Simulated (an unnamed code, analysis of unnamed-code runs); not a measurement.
# A hop of H in MgH2 (P4_2/mnm), charge +1, part 2 of 3

Aim: the barrier of one jump in MgH2 (P4_2/mnm) at charge +1: V_H hop (2.7 Å). The model is a cell of 72 host atoms with 1 H taken out; H is the atom that moves.

unnamed code; plane-wave PAW DFT, PBEsol; nudged elastic band between two relaxed defect structures at fixed charge in a uniform background.

So far: Set-up; Relaxation of the start point, charge +1; Relaxation of the end point, charge +1.

### Step 4. Nudged elastic band, charge +1

3 movable images are laid between the ends on a pair-potential path, which keeps atoms from colliding in the first guess. Each image feels the true force across the path and a spring force along it. The highest image is set to climb to the top of the path.

This step: plane-wave PAW DFT, PBEsol; nudged elastic band between two relaxed defect structures at fixed charge in a uniform background.

Contents of qp1_c72k1s.neb/input.yaml:

```yaml
crystal:
  lattice:
    - [8.95437022, 0.0, 0.0]
    - [0.0, 8.95437022, 0.0]
    - [0.0, 0.0, 9.02322147]
  atoms:
    - { symbol: Mg, position: [0.24835257, 0.250741, 0.166188] }
    - { symbol: Mg, position: [0.00670338, -0.00660651, -4.344e-05] }
    - { symbol: H, position: [0.34679277, 0.34880095, 9.042e-05] }
    - { symbol: H, position: [0.40024285, 0.09769541, 0.16782142] }
    - { symbol: H, position: [0.15269866, 0.15060029, -0.00017675] }
    - { symbol: H, position: [0.09798888, 0.40432551, 0.16795685] }
    - { symbol: Mg, position: [0.24643229, 0.25038297, 0.49984408] }
    - { symbol: Mg, position: [-0.00543715, 0.0054381, 0.3308046] }
    - { symbol: H, position: [0.34616961, 0.3569529, 0.33623561] }
    - { symbol: H, position: [0.3991632, 0.09835278, 0.49982431] }
    - { symbol: H, position: [0.15102448, 0.15387255, 0.33278029] }
    - { symbol: H, position: [0.09131555, 0.39896714, 0.49981885] }
    - { symbol: Mg, position: [0.24856747, 0.25091054, 0.83370709] }
    - { symbol: Mg, position: [-0.00535167, 0.00552782, 0.66908127] }
    - { symbol: H, position: [0.34576456, 0.35775265, 0.66342139] }
    - { symbol: H, position: [0.40032125, 0.09796855, 0.83198607] }
    - { symbol: H, position: [0.15164993, 0.153475, 0.66702708] }
    - { symbol: H, position: [0.09834678, 0.40438123, 0.83220195] }
    - { symbol: Mg, position: [0.25404207, 0.74620825, 0.16830035] }
    - { symbol: Mg, position: [-0.00026437, 0.50171347, 7.7e-05] }
    - { symbol: H, position: [0.34943748, 0.8444297, -3.013e-05] }
    - { symbol: H, position: [0.40636236, 0.59427312, 0.17064835] }
    - { symbol: H, position: [0.15582759, 0.65057921, -8.444e-05] }
    - { symbol: H, position: [0.10117598, 0.89922237, 0.17231028] }
    - { symbol: Mg, position: [0.2282101, 0.77201761, 0.49995311] }
    - { symbol: Mg, position: [-0.0011327, 0.50044753, 0.33362833] }
    - { symbol: H, position: [0.35385917, 0.83960027, 0.34140969] }
    - { symbol: H, position: [0.16069695, 0.64636394, 0.34087893] }
    - { symbol: H, position: [0.08581463, 0.91391804, 0.49994122] }
    - { symbol: Mg, position: [0.25391657, 0.74608831, 0.8315592] }
    - { symbol: Mg, position: [-0.00095312, 0.50018846, 0.66635171] }
    - { symbol: H, position: [0.35359125, 0.83979323, 0.65909368] }
    - { symbol: H, position: [0.40594921, 0.59387462, 0.82925373] }
    - { symbol: H, position: [0.16087521, 0.64605129, 0.65841358] }
    - { symbol: H, position: [0.10071918, 0.89878773, 0.82759189] }
    - { symbol: Mg, position: [0.75427796, 0.2455926, 0.16383648] }
    - { symbol: Mg, position: [0.49841336, 0.00041041, -0.00015088] }
    - { symbol: H, position: [0.85161629, 0.34617006, 0.00036757] }
    - { symbol: H, position: [0.90415248, 0.0959471, 0.16326245] }
    - { symbol: H, position: [0.65407516, 0.14842794, -0.00025622] }
    - { symbol: H, position: [0.60355972, 0.39634454, 0.15278279] }
    - { symbol: Mg, position: [0.75053363, 0.2497046, 0.50004533] }
    - { symbol: Mg, position: [0.49996558, 0.00116279, 0.33357747] }
    - { symbol: H, position: [0.83986517, 0.35321122, 0.33304348] }
    - { symbol: H, position: [0.89977374, 0.10056831, 0.4999624] }
    - { symbol: H, position: [0.64801105, 0.15896312, 0.33281] }
    - { symbol: H, position: [0.59122477, 0.40876059, 0.49995116] }
    - { symbol: Mg, position: [0.75455709, 0.24585819, 0.83628506] }
    - { symbol: Mg, position: [0.49975995, 0.00136347, 0.66629573] }
    - { symbol: H, position: [0.84110342, 0.35227834, 0.66729496] }
    - { symbol: H, position: [0.90435521, 0.09613255, 0.83667276] }
    - { symbol: H, position: [0.64713031, 0.16021465, 0.66699306] }
    - { symbol: H, position: [0.60367968, 0.39646622, 0.84713085] }
    - { symbol: Mg, position: [0.74918116, 0.75155773, 0.16623572] }
    - { symbol: Mg, position: [0.49653091, 0.50355067, -5.575e-05] }
    - { symbol: H, position: [0.84938134, 0.84751761, 0.00013538] }
    - { symbol: H, position: [0.90233278, 0.59999795, 0.16793841] }
    - { symbol: H, position: [0.6514062, 0.65318293, -0.00015163] }
    - { symbol: H, position: [0.59570263, 0.90178611, 0.16773047] }
    - { symbol: Mg, position: [0.74967815, 0.75365002, 0.50012174] }
    - { symbol: Mg, position: [0.5187111, 0.48126283, 0.31715403] }
    - { symbol: H, position: [0.84643073, 0.84859218, 0.33290501] }
    - { symbol: H, position: [0.90194122, 0.60110827, 0.50010188] }
    - { symbol: H, position: [0.64234006, 0.65428641, 0.33656077] }
    - { symbol: H, position: [0.60099897, 0.90868792, 0.5001078] }
    - { symbol: Mg, position: [0.74936877, 0.75177952, 0.83377235] }
    - { symbol: Mg, position: [0.51880543, 0.48136321, 0.68272518] }
    - { symbol: H, position: [0.84600519, 0.8492723, 0.66717928] }
    - { symbol: H, position: [0.90257918, 0.60003076, 0.83209087] }
    - { symbol: H, position: [0.64323606, 0.65383719, 0.66372406] }
    - { symbol: H, position: [0.59578849, 0.90216454, 0.83197549] }
total_charge: 1
basis:
  ecutwfc: 420
  xc_grid: 2
hamiltonian:
  xc: pbesol
kpoints:
  mp_grid: { grid: [1, 1, 1], shift: [0.25, 0.25, 0.25] }
scf:
  occupations: { method: fixed }
  max_iter: 150
output:
  forces: true
neb:
  images: 3
  f_tol: 0.04
  climbing: true
  initial_path: idpp
  max_iterations: 45
  order_check: false
  final_atoms:
    - { symbol: Mg, position: [0.25078506, 0.25050895, 0.16655094] }
    - { symbol: Mg, position: [0.00022474, 0.00172318, 0.00027238] }
[... 22 atom lines left out ...]
    - { symbol: Mg, position: [0.23036704, 0.7311227, 0.48379665] }
[... 1 atom line left out ...]
    - { symbol: H, position: [0.34313513, 0.8440974, 0.33731931] }
    - { symbol: H, position: [0.14588772, 0.64638785, 0.31907663] }
    - { symbol: H, position: [0.10666467, 0.9041354, 0.50287791] }
    - { symbol: Mg, position: [0.23016066, 0.73128214, 0.84895771] }
[... 1 atom line left out ...]
    - { symbol: H, position: [0.40340314, 0.60749866, 0.50284597] }
    - { symbol: H, position: [0.40362521, 0.60820539, 0.82956605] }
    - { symbol: H, position: [0.15743583, 0.65808044, 0.66638572] }
[... 14 atom lines left out ...]
    - { symbol: Mg, position: [0.52077532, 0.02166955, 0.66665373] }
[... 15 atom lines left out ...]
    - { symbol: H, position: [0.5884016, 0.89601044, 0.50772398] }
[... 1 atom line left out ...]
    - { symbol: Mg, position: [0.502964, 0.50084793, 0.6663915] }
[... 2 atom lines left out ...]
    - { symbol: H, position: [0.65786412, 0.6495207, 0.66631058] }
    - { symbol: H, position: [0.58901293, 0.89664922, 0.8257278] }
```

Launch:

```sh
$ dft run input.yaml --threads 32 --pin off --max-ram 84787MiB --backend cuda --events-out ev --progress --plain --runs-dir out --max-vram 78GiB
```

Numbers of over 12 decimals in the logs are rounded to 6 here.

The log of the run:

```text
[...]
Warning: neb: disabling space-group detection — the band's intermediate images generally break the endpoint symmetry, so the full k-mesh is solved, and no spatial operation symmetrises the density, except that a semilocal band can use its path's symmetry [...]
[...]
parallel-image band execution: 3 concurrent image workers
NEB image 0
[...]
Crystal: 71 atoms, lattice volume = 723.489 Å³
Basis set: ecut = 420 eV, 14111 PW (Γ), exchange–correlation on 120×120×128 points (8 copies of the dense FFT grid, shifted against one another)
Bands: 214, of which v1, the nominal top of the filled ones, is band 143 counted from 1 (142 counted from 0)
Symmetry: 1 space group operations
k-points: 1
[...]
SCF iter   1: F=—  HF=-46641.361930 eV  |F-HF|=—  |Δ(HF+E_count)|=         —  Δρ=1.04e-2  dr2=6.43e-1  ethr=1.77e-3  ⟨swp⟩=6.0  Hψ=605  notcnv=0  defer=68
[...]
SCF iter   2: F=—  HF=-46641.139874 eV  |F-HF|=—  |Δ(HF+E_count)|=   2.22e-1  Δρ=4.59e-3  dr2=1.47e-1  ethr=2.25e-4  ⟨swp⟩=2.0  Hψ=224  notcnv=0  defer=69
[...]
SCF iter   7: F=-46641.078304 eV  HF=-46641.078304 eV  |F-HF|=2.50e-9  |Δ(HF+E_count)|=   5.78e-7  Δρ=1.12e-6  dr2=1.58e-8  ethr=3.50e-11  ⟨swp⟩=5.0  Hψ=571  notcnv=0
SCF 1 converged in 7 iterations: F = -46641.078304 eV  dr2 = 1.58e-8
[...]
NSCF: frozen V_eff on 1 k-points
NEB image 4
[...]
SCF 2 converged in 7 iterations: F = -46641.068026 eV  dr2 = 1.55e-8
[...]
NEB end point (image 0): max|allowed force component| = 7.664e-3 eV/Å (the criterion of neb.relax_end_points is 1.000e-2)
NEB end point (image 4): max|allowed force component| = 5.499e-3 eV/Å (the criterion of neb.relax_end_points is 1.000e-2)
NEB image 1
[...]
SCF 3 converged in 7 iterations: F = -46640.710197 eV  dr2 = 1.37e-8
NEB image 2
[...]
SCF 4 converged in 7 iterations: F = -46640.369877 eV  dr2 = 9.22e-9
NEB image 3
[...]
SCF 5 converged in 7 iterations: F = -46640.656613 eV  dr2 = 1.16e-8
NEB iter   1: max|band force component| = 6.247e-1 eV/Å  barrier→ = 0.7084 eV  barrier← = 0.6981 eV  Δτ_max = 0.2000 Å  (35 SCF iters)
NEB image 1
[...]
SCF 6 converged in 7 iterations: F = -46640.839761 eV  dr2 = 6.15e-9
NEB image 2
[...]
SCF 7 converged in 6 iterations: F = -46640.583281 eV  dr2 = 9.40e-8
NEB image 3
[...]
SCF 8 converged in 7 iterations: F = -46640.808038 eV  dr2 = 6.23e-9
[...]
SCF 9 converged in 6 iterations: F = -46640.892260 eV  dr2 = 1.98e-8
[...]
SCF 10 converged in 6 iterations: F = -46640.674178 eV  dr2 = 1.49e-8
[...]
SCF 11 converged in 6 iterations: F = -46640.852908 eV  dr2 = 1.19e-8
[...]
SCF 12 converged in 5 iterations: F = -46640.911908 eV  dr2 = 2.69e-8
[...]
SCF 13 converged in 5 iterations: F = -46640.702972 eV  dr2 = 8.75e-8
[...]
SCF 14 converged in 5 iterations: F = -46640.842055 eV  dr2 = 2.30e-8
[...]
SCF 15 converged in 5 iterations: F = -46640.904461 eV  dr2 = 3.26e-8
[...]
SCF 16 converged in 5 iterations: F = -46640.705711 eV  dr2 = 5.93e-8
[...]
SCF 17 converged in 5 iterations: F = -46640.848304 eV  dr2 = 8.15e-9
[...]
SCF 18 converged in 5 iterations: F = -46640.902218 eV  dr2 = 6.45e-9
[...]
SCF 19 converged in 5 iterations: F = -46640.708745 eV  dr2 = 9.98e-9
[...]
SCF 20 converged in 5 iterations: F = -46640.855521 eV  dr2 = 2.42e-9
[...]
SCF converged after 5 iterations
[...]
- { symbol: H, position: [0.343405, 0.365855, 0.663322] }
    - { symbol: H, position: [0.396998, 0.090252, 0.822951] }
    - { symbol: H, position: [0.150351, 0.160523, 0.666762] }
    - { symbol: H, position: [0.098199, 0.405436, 0.834840] }
    - { symbol: Mg, position: [0.253481, 0.747746, 0.166224] }
    - { symbol: Mg, position: [-0.005210, 0.495522, 0.002937] }
    - { symbol: H, position: [0.344000, 0.841302, -0.004850] }
    - { symbol: H, position: [0.406557, 0.594375, 0.167990] }
    - { symbol: H, position: [0.145669, 0.647769, 0.008825] }
    - { symbol: H, position: [0.099011, 0.899969, 0.168775] }
    - { symbol: Mg, position: [0.226277, 0.749918, 0.492718] }
    - { symbol: Mg, position: [-0.004129, 0.495251, 0.332571] }
    - { symbol: H, position: [0.345597, 0.842558, 0.334084] }
    - { symbol: H, position: [0.157623, 0.640130, 0.331578] }
    - { symbol: H, position: [0.101971, 0.914107, 0.501926] }
    - { symbol: Mg, position: [0.236314, 0.728790, 0.839688] }
    - { symbol: Mg, position: [-0.004995, 0.497345, 0.667124] }
    - { symbol: H, position: [0.402161, 0.716412, 0.599732] }
    - { symbol: H, position: [0.398281, 0.596945, 0.845379] }
    - { symbol: H, position: [0.137889, 0.657331, 0.666241] }
    - { symbol: H, position: [0.112114, 0.905034, 0.825253] }
    - { symbol: Mg, position: [0.747179, 0.239596, 0.164413] }
    - { symbol: Mg, position: [0.493475, -0.003867, -0.003593] }
    - { symbol: H, position: [0.844616, 0.344561, 0.002419] }
    - { symbol: H, position: [0.902733, 0.095822, 0.164554] }
    - { symbol: H, position: [0.648137, 0.147366, -0.006301] }
    - { symbol: H, position: [0.602077, 0.395350, 0.158098] }
    - { symbol: Mg, position: [0.748557, 0.254503, 0.499019] }
    - { symbol: Mg, position: [0.496226, -0.004572, 0.332217] }
    - { symbol: H, position: [0.838237, 0.349576, 0.331070] }
    - { symbol: H, position: [0.900119, 0.101102, 0.498307] }
    - { symbol: H, position: [0.642196, 0.156851, 0.336447] }
    - { symbol: H, position: [0.588755, 0.418146, 0.504018] }
    - { symbol: Mg, position: [0.749851, 0.253395, 0.834226] }
    - { symbol: Mg, position: [0.516517, 0.006139, 0.663438] }
    - { symbol: H, position: [0.843757, 0.349485, 0.665857] }
    - { symbol: H, position: [0.903421, 0.099420, 0.835238] }
    - { symbol: H, position: [0.652360, 0.162277, 0.665321] }
    - { symbol: H, position: [0.596730, 0.404793, 0.830932] }
    - { symbol: Mg, position: [0.751610, 0.753243, 0.166747] }
    - { symbol: Mg, position: [0.503116, 0.498736, -0.000546] }
    - { symbol: H, position: [0.851102, 0.849949, -0.000630] }
    - { symbol: H, position: [0.899852, 0.597123, 0.168980] }
    - { symbol: H, position: [0.654450, 0.653182, 0.000995] }
    - { symbol: H, position: [0.596608, 0.903033, 0.164495] }
    - { symbol: Mg, position: [0.754140, 0.752687, 0.500954] }
    - { symbol: Mg, position: [0.515890, 0.489145, 0.320340] }
    - { symbol: H, position: [0.850760, 0.848585, 0.333688] }
    - { symbol: H, position: [0.903104, 0.598724, 0.497563] }
    - { symbol: H, position: [0.644552, 0.659059, 0.336078] }
    - { symbol: H, position: [0.605375, 0.908122, 0.498713] }
    - { symbol: Mg, position: [0.755382, 0.750647, 0.834890] }
    - { symbol: Mg, position: [0.499299, 0.518856, 0.674616] }
    - { symbol: H, position: [0.853361, 0.850465, 0.667987] }
    - { symbol: H, position: [0.903637, 0.597141, 0.835829] }
    - { symbol: H, position: [0.663601, 0.652525, 0.668525] }
    - { symbol: H, position: [0.590523, 0.893476, 0.826703] }
```

It took 6 s on 1 × NVIDIA GB200 with 32 threads of Arm Neoverse V2, shared host; peak memory 1.4 GiB; 18 s of CPU time.

Images along the path:

```
image  path (Å)  energy (eV)     H32: x, y, z (Å)
    0     0.000       0.0000  3.166, 7.520, 5.947
    1     0.797       0.1761  3.439, 7.004, 5.745
    2     1.595       0.3696  3.601, 6.415, 5.412
    3     2.347       0.2228  3.683, 5.937, 4.922
    4     3.099       0.0103  3.612, 5.440, 4.537
```

This step gave:

```yaml
free_energy: -46640.7087 eV
barrier_forward: 0.3696 eV
barrier_backward: 0.3593 eV
end_less_start: 0.01028 eV
hop_length: 2.552 Å
```

Track of the atom that was set to move:

```
image  x (Å)  y (Å)  z (Å)  nearest neighbour  distance (Å)
    0  3.166   7.52  5.947                 Mg         1.921
    1  3.439  7.004  5.745                 Mg          1.91
    2  3.601  6.415  5.412                 Mg         1.872
    3  3.683  5.937  4.922                 Mg         1.866
    4  3.612   5.44  4.537                 Mg         1.912
```

The band met its tolerance of 0.04 eV/Å after 6 iterations, with image 2 on top (the start counts as 0). H32, which moves farthest between the ends, has 3 Mg at 1.92 to 1.98 Å nearest at the start and 2 Mg at 1.87 to 2.08 Å at the top.

(Part 2 of 3 ends here.)

[Logs are printed without paths, hosts, clocks, repeated set-up lines and the standing remarks that a program may print on its own settings, such as how far it seeks lower states.]

[Hosts, paths, dates, database ids (printed as entryN), source tags and the programs' standing remarks are cut or masked in the printed files.]
